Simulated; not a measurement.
**Cost against accuracy in the optics of GaS (model structure)**

Settings are changed, step by step, from a base run on GaS (model structure). The cell was made here by substitution or stacking, whether or not such a phase is known.

Calculated with an electronic-structure code; DFT, PBE, plane-wave PAW, default files, scalar-relativistic, independent-particle optical response without local fields.

This is a report of a sequence of runs, with most program output left out.

## (1) Set-up

The cell holds 4 atoms: 2 Ga and 2 S. Its edges and angles: a = 4.118 Å, b = 3.653 Å, c = 28.891 Å, α = 90.0°, β = 90.0°, γ = 90.0°. All In replaced by Ga in a single layer of InS. Vacuum lies along c. The height across the vacuum is the one that the program set for its solve, not the one typed.

## (2) Relaxation

The structure was built or cut out here, so it is relaxed before any spectrum is computed.

This step: DFT, PBE, plane-wave PAW, default files, scalar-relativistic, relaxation.

Contents of input.yaml:

```yaml
crystal:
  lattice:
    - [4.1182915, 0.0, 0.0]
    - [0.0, 3.65287449, 0.0]
    - [0.0, 0.0, 18.745636]
  atoms:
    - { symbol: Ga, position: [0.0, 0.0, 0.43210289] }
    - { symbol: Ga, position: [0.5, 0.5, 0.56789711] }
    - { symbol: S, position: [0.63, 0.5, 0.44473491] }
    - { symbol: S, position: [0.13, 0.0, 0.55526509] }
  periodic: [true, true, false]
kpoints:
  mp_grid: { grid: [7, 7, 1] }
scf:
  occupations: { method: fermi_dirac, width: 0.05 }
hamiltonian:
  xc: pbe
  pseudopotentials: { kind: paw }
output:
  forces: true
  stress: true
relax:
  f_tol: 0.02
  max_steps: 50
  cell: {}
```

The run is started by

```bash
> dft run input.yaml --threads 4 --pin off --max-ram 8192MiB --backend cpu --events-out ev --progress --plain --runs-dir out
```

It took 21 s on 4 threads of Intel Xeon Platinum 8488C (Sapphire Rapids), shared host; peak memory 0.77 GiB; 77 s of CPU time.

With the open boundary the program solves in a cell lengthened to 28.9 Å along the normal; volumes below are of that cell.

Step by step:

```csv
step,energy less that of the first step (eV),largest force component (eV/Å),volume (Å³)
1,0.0000,1.1305,434.63
2,-0.3721,0.8153,429.58
3,-0.6476,0.1465,420.00
4,-0.7332,0.2823,408.69
5,-0.8575,0.1672,386.28
6,-0.8684,0.0252,385.38
7,-0.8686,0.0018,385.08
8*,-0.8669,0.0018,385.08
```

Relaxation steps marked * repeat the geometry before them on a plane-wave basis chosen anew for their cell, so energy and pressure can jump there.

The run keeps the 4 symmetry operations that it works with, so distortions that break them were not tested.

```csv
cell as run,before,after,change
a (Å),4.118,3.651,-11.3 %
b (Å),3.653,3.651,-0.1 %
```

The atoms that moved most (Å, along periodic axes as changes of fractional coordinates times the final cell, across vacuum about the mean position):

```csv
atom,dx,dy,dz,length
S3,-0.237,0.000,-0.380,0.448
S4,-0.237,0.000,0.380,0.448
Ga1,0.237,0.000,0.146,0.279
Ga2,0.237,0.000,-0.146,0.279
```

The relaxation ends with a largest force component of 0.0018 eV/Å.

## (3) Spectrum

The spectrum is a sum over vertical transitions between filled and empty bands at the fixed density, so many empty bands are needed.

This step: DFT, PBE, plane-wave PAW, default files, scalar-relativistic, independent-particle optical response without local fields.

Contents of input.yaml:

```yaml
crystal:
  lattice:
    - [3.6511118079, 0.0, 0.0]
    - [0.0, 3.6505689379, 0.0]
    - [0.0, 0.0, 17.83]
  atoms:
    - { symbol: Ga, position: [0.0649956021, 0.0, 0.4367950515] }
    - { symbol: Ga, position: [0.5649956021, 0.5, 0.5632049485] }
    - { symbol: S, position: [0.5650043979, 0.5, 0.4206106888] }
    - { symbol: S, position: [0.0650043979, 0.0, 0.5793893112] }
kpoints:
  mp_grid: { grid: [10, 10, 1] }
scf:
  occupations: { method: fermi_dirac, width: 0.05 }
hamiltonian:
  xc: pbe
  pseudopotentials: { kind: paw }
output:
  optics:
    e_range: [0, 20]
    de: 0.05
    sigma: 0.05
    drude_damping: 0.1
    nscf_kmesh: { grid: [18, 18, 1] }
    bands: { spectra_wanted_up_to: 20 }
```

Elapsed: 60 s, on 4 threads; peak memory 3.1 GiB.

Read-outs, printed or worked out from the files:

| Property | Result |
| --- | --- |
| strongest absorbance peak | 3.795 eV |
| peak absorbance | 16.63 % |
| bands summed | 107 |
| spectra valid up to | 28.42 eV |
| program's estimate of the k-sum error in Im epsilon | 0.28 % |
| electrons in the f-sum | 18.53 |

The absorbance of the free sheet, E ∥ x or y has structure finer than the step of the table below, so its rows give means over 1 eV, whole bins alone (the curve runs from 0.3 to 20 eV). Peaks (eV: height): 3.8: 16.6, 4.8: 15.6, 5.4: 14.3, 7.4: 10.7, 8.4: 9.88, 8.9: 7.95.

Table of absorbance of the free sheet, E ∥ x or y by photon energy; means over each step:

photon energy (eV), absorbance of the free sheet, E ∥ x or y (%) and a bar:
```
        1        2.6 #####
        2        0.7 
        3        7.1 #################
        4       11.1 ############################
        5       11.8 ##############################
        6       10.3 ##########################
        7        8.5 #####################
        8        8.4 #####################
        9        7.1 #################
       10        5.6 #############
       11        3.3 #######
       12        2.9 ######
       13        2.3 ####
       14        2.3 ####
       15        2.1 ####
       16        1.6 ##
       17        1.5 ##
       18        2.1 ####
       19        2.2 ####
```

## (4) Settings drawn wide

A run with unusual but legal settings.

This step: DFT, RPBE, plane-wave PAW, default files, scalar-relativistic, independent-particle optical response without local fields.

input.yaml, as its differences from that of step 3:

```diff
@@ -11,3 +11,3 @@
 kpoints:
-  mp_grid: { grid: [10, 10, 1] }
+  mp_grid: { grid: [10, 10, 1], shift: [0.5, 0.5, 0.0] }
 scf:
@@ -15,3 +15,3 @@
 hamiltonian:
-  xc: pbe
+  xc: rpbe
   pseudopotentials: { kind: paw }
```

Run time: 60 s. Hardware: 4 threads; peak memory 3.1 GiB.

Numbers from this step:

```
strongest absorbance peak                           : 3.844 eV
peak absorbance                                     : 16.65 %
spectra valid up to                                 : 28.34 eV
program's estimate of the k-sum error in Im epsilon : 0.26 %
electrons in the f-sum                              : 18.52
```

The absorbance of the free sheet has structure finer than the step of the table below, so its rows give means over 1 eV, whole bins alone (the curve runs from 0.3 to 20 eV). Peaks (eV: height): base run 3.8: 16.6, 4.8: 15.6, 5.4: 14.3, 7.4: 10.7, 8.4: 9.88, 8.9: 7.95; settings drawn wide 3.9: 16.6, 4.9: 15.9, 5.4: 14.3, 7.5: 11.0, 8.4: 10.1, 8.9: 8.01.

The runs together. Table of absorbance of the free sheet by photon energy; means over each step:

```csv
photon energy (eV),base run (%),settings drawn wide (%)
1,2.64,2.63
2,0.689,0.656
3,7.08,6.43
4,11.1,11.4
5,11.8,11.6
6,10.3,10.5
7,8.54,8.52
8,8.36,8.48
9,7.08,7.18
10,5.60,5.64
11,3.32,3.40
12,2.90,2.97
13,2.33,2.34
14,2.33,2.38
15,2.05,2.07
16,1.56,1.57
17,1.51,1.48
18,2.11,2.07
19,2.16,2.19
```

The strongest peak goes from 3.79 to 3.84 eV, at about the same cost.

## (5) Functional PBEsol

The cell stays as it is, so only the potential changes with the functional.

This step: DFT, PBEsol, plane-wave PAW, default files, scalar-relativistic, independent-particle optical response without local fields.

input.yaml, as its differences from that of step 4:

```diff
@@ -11,3 +11,3 @@
 kpoints:
-  mp_grid: { grid: [10, 10, 1], shift: [0.5, 0.5, 0.0] }
+  mp_grid: { grid: [10, 10, 1] }
 scf:
@@ -15,3 +15,3 @@
 hamiltonian:
-  xc: rpbe
+  xc: pbesol
   pseudopotentials: { kind: paw }
```

Run time: 61 s. Hardware: 4 threads; peak memory 3.1 GiB.

Numbers from this step:

- strongest absorbance peak: 3.770 eV
- peak absorbance: 16.97 %
- spectra valid up to: 28.47 eV
- program's estimate of the k-sum error in Im epsilon: 0.28 %
- electrons in the f-sum: 18.55

The absorbance of the free sheet has structure finer than the step of the table below, so its rows give means over 0.5 eV, whole bins alone (the curve runs from 0.3 to 20 eV). Peaks (eV: height): base run 3.80: 16.6, 4.85: 15.6, 5.40: 14.3, 7.40: 10.7, 8.40: 9.88, 8.90: 7.95; functional PBEsol 3.75: 16.9, 4.80: 15.8, 5.30: 14.8, 7.35: 10.1, 8.30: 9.86.

The runs together. Absorbance of the free sheet against photon energy; means over each step:

```csv
photon energy (eV),base run (%),functional PBEsol (%)
1.0,2.17,2.19
1.5,0.957,0.965
2.0,0.573,0.586
2.5,1.75,2.04
3.0,6.57,7.30
3.5,13.4,14.0
4.0,11.2,10.9
4.5,7.67,8.26
5.0,12.9,13.4
5.5,12.7,12.6
6.0,10.3,9.79
6.5,8.27,7.93
7.0,8.02,8.61
7.5,9.64,9.29
8.0,8.05,7.93
8.5,7.47,7.18
9.0,7.20,7.19
9.5,6.68,6.33
10.0,6.02,5.90
10.5,3.87,3.75
11.0,3.34,3.29
11.5,2.93,2.79
12.0,2.98,2.86
12.5,2.67,2.57
13.0,2.38,2.36
13.5,2.13,2.06
14.0,2.59,2.49
14.5,2.05,1.97
15.0,2.07,2.02
15.5,1.84,1.80
16.0,1.57,1.52
16.5,1.29,1.26
17.0,1.31,1.35
17.5,2.13,2.10
18.0,1.89,2.00
18.5,2.62,2.56
19.0,2.02,1.95
19.5,2.00,2.00
```

The strongest peak goes from 3.79 to 3.77 eV, at about the same cost.

## (6) Another setting tried

In this try the input is made faulty on purpose, to show what that does.

This step: DFT, PBE, plane-wave PAW, default files, scalar-relativistic, independent-particle optical response without local fields.

input.yaml, as its differences from that of step 5:

```diff
@@ -14,4 +14,5 @@
   occupations: { method: fermi_dirac, width: 0.05 }
+  max_iter: 60
 hamiltonian:
-  xc: pbesol
+  xc: pbe
   pseudopotentials: { kind: paw }
@@ -25 +26,2 @@
     bands: { spectra_wanted_up_to: 20 }
+    wmax: 2000
```

Elapsed: 0.02 s, on 4 threads; peak memory 0.03 GiB.

The run ended with an error.

The program's message: “Error: YAML parse error: error: line 27 column 5: unknown field `wmax`, expected one of e_range, de, sigma, scheme, scissors, drude_damping, nscf_kmesh, kdotp_interpolation, bands, direct_gap_floor, o …”

The change that led to it: output.optics.wmax = 2000.

The base run's input doesn't have this fault.

## (7) Spin-orbit coupling

Spin-orbit coupling splits p, d and f bands, most on heavy atoms, and doubles the states to solve for.

This step: DFT, PBE, plane-wave PAW, default files, with spin-orbit coupling, independent-particle optical response without local fields.

input.yaml, as its differences from that of step 6:

```diff
@@ -14,6 +14,8 @@
   occupations: { method: fermi_dirac, width: 0.05 }
-  max_iter: 60
 hamiltonian:
   xc: pbe
-  pseudopotentials: { kind: paw }
+  pseudopotentials: { kind: paw_fr }
+magnetization:
+  noncollinear: true
+  spin_orbit: true
 output:
@@ -26,2 +28 @@
     bands: { spectra_wanted_up_to: 20 }
-    wmax: 2000
```

Elapsed: 21 min, on 4 threads; peak memory 5.8 GiB.

Numbers from this step:

| Item | Value |
| --- | --- |
| strongest absorbance peak | 3.796 eV |
| peak absorbance | 16.56 % |
| bands summed | 213 |
| spectra valid up to | 28.42 eV |
| electrons in the f-sum | 18.51 |

The absorbance of the free sheet has structure finer than the step of the table below, so its rows give means over 1 eV, whole bins alone (the curve runs from 0.3 to 20 eV). Peaks (eV: height): base run 3.8: 16.6, 4.8: 15.6, 5.4: 14.3, 7.4: 10.7, 8.4: 9.88, 8.9: 7.95; spin-orbit coupling 3.8: 16.6, 4.8: 15.5, 5.4: 14.2, 7.4: 10.7, 8.4: 9.71, 8.9: 7.96.

The runs together. The absorbance of the free sheet by photon energy; means over each step:

```csv
photon energy (eV),base run (%),spin-orbit coupling (%)
1,2.64,2.64
2,0.689,0.691
3,7.08,7.09
4,11.1,11.1
5,11.8,11.8
6,10.3,10.3
7,8.54,8.54
8,8.36,8.35
9,7.08,7.08
10,5.60,5.61
11,3.32,3.32
12,2.90,2.90
13,2.33,2.33
14,2.33,2.33
15,2.05,2.05
16,1.56,1.55
17,1.51,1.52
18,2.11,2.13
19,2.16,2.17
```

The strongest peak hardly moves (3.795 to 3.796 eV), at 20 times the base run's time.

## (8) Line width, 0.03 eV

Only the lines' width or shape changes, not the transitions.

This step: DFT, PBE, plane-wave PAW, default files, scalar-relativistic, independent-particle optical response without local fields.

input.yaml, as its differences from that of step 7:

```diff
@@ -16,6 +16,3 @@
   xc: pbe
-  pseudopotentials: { kind: paw_fr }
-magnetization:
-  noncollinear: true
-  spin_orbit: true
+  pseudopotentials: { kind: paw }
 output:
@@ -24,3 +21,3 @@
     de: 0.05
-    sigma: 0.05
+    sigma: 0.03
     drude_damping: 0.1
```

Run time: 61 s. Hardware: 4 threads; peak memory 3.1 GiB; 3.9 min of CPU time.

Numbers from this step:

- strongest absorbance peak: 3.805 eV
- peak absorbance: 16.77 %
- bands summed: 107
- spectra valid up to: 28.48 eV
- program's estimate of the k-sum error in Im epsilon: 0.38 %
- electrons in the f-sum: 18.53

The absorbance of the free sheet has structure finer than the step of the table below, so its rows give means over 0.5 eV, whole bins alone (the curve runs from 0.3 to 20 eV). Peaks (eV: height): base run 3.80: 16.6, 4.85: 15.6, 5.40: 14.3, 7.40: 10.7, 8.40: 9.88, 8.90: 7.95; line width, 0.03 eV 3.80: 16.8, 4.85: 15.9, 5.40: 14.5, 7.40: 11.0, 8.40: 10.5, 8.90: 8.17.

The runs together. The absorbance of the free sheet by photon energy; means over each step:

```csv
photon energy (eV),base run (%),"line width, 0.03 eV (%)"
1.0,2.17,2.17
1.5,0.957,0.957
2.0,0.573,0.573
2.5,1.75,1.74
3.0,6.57,6.56
3.5,13.4,13.4
4.0,11.2,11.3
4.5,7.67,7.58
5.0,12.9,13.0
5.5,12.7,12.7
6.0,10.3,10.3
6.5,8.27,8.26
7.0,8.02,7.99
7.5,9.64,9.66
8.0,8.05,8.04
8.5,7.47,7.47
9.0,7.20,7.20
9.5,6.68,6.67
10.0,6.02,6.03
10.5,3.87,3.86
11.0,3.34,3.35
11.5,2.93,2.93
12.0,2.98,2.99
12.5,2.67,2.68
13.0,2.38,2.39
13.5,2.13,2.13
14.0,2.59,2.59
14.5,2.05,2.05
15.0,2.07,2.07
15.5,1.84,1.84
16.0,1.57,1.57
16.5,1.29,1.29
17.0,1.31,1.30
17.5,2.13,2.13
18.0,1.89,1.89
18.5,2.62,2.62
19.0,2.02,2.02
19.5,2.00,2.00
```

The strongest peak goes from 3.79 to 3.81 eV, at about the same cost.

## (9) Cost and result

Missteps, static runs and runs along another axis are left out of this table.

Times are for 4 threads of Intel Xeon Platinum 8488C (Sapphire Rapids), shared host. The runs compared:

```csv
no.,run,strongest absorbance peak (eV),time,memory (GiB)
1,spectrum,3.795,60 s,3.1
2,settings drawn wide,3.844,60 s,3.1
3,functional PBEsol,3.770,61 s,3.1
4,spin-orbit coupling,3.796,21 min,5.8
5,"line width, 0.03 eV",3.805,61 s,3.1
```

## (10) Outcome

```yaml
strongest_absorbance_peak: 3.79 eV
peak_absorbance: 16.6 %
```

In words: In the base run the highest peak of the absorbance, the carriers’ rise at the lowest energies apart, is 16.6 % of normally incident light, at 3.79 eV (E ∥ x, up to 20 eV). The carriers' damping of 0.1 eV is typed, not computed; it shapes the response at the lowest energies. In the base run the cell is 17.8 Å high, and the in-plane polarisability is (ε − 1) times that height over 4π; a run in another cell uses its own height. The Fermi-Dirac width of 0.05 eV acts as an electron temperature of 580 K in the carriers' term.

[Logs are printed without paths, hosts, clocks, repeated set-up lines and the standing remarks that a program may print on its own settings, such as how far it seeks lower states.]

[Hosts, paths, dates, database ids (printed as entryN), source tags and the programs' standing remarks are cut or masked in the printed files.]
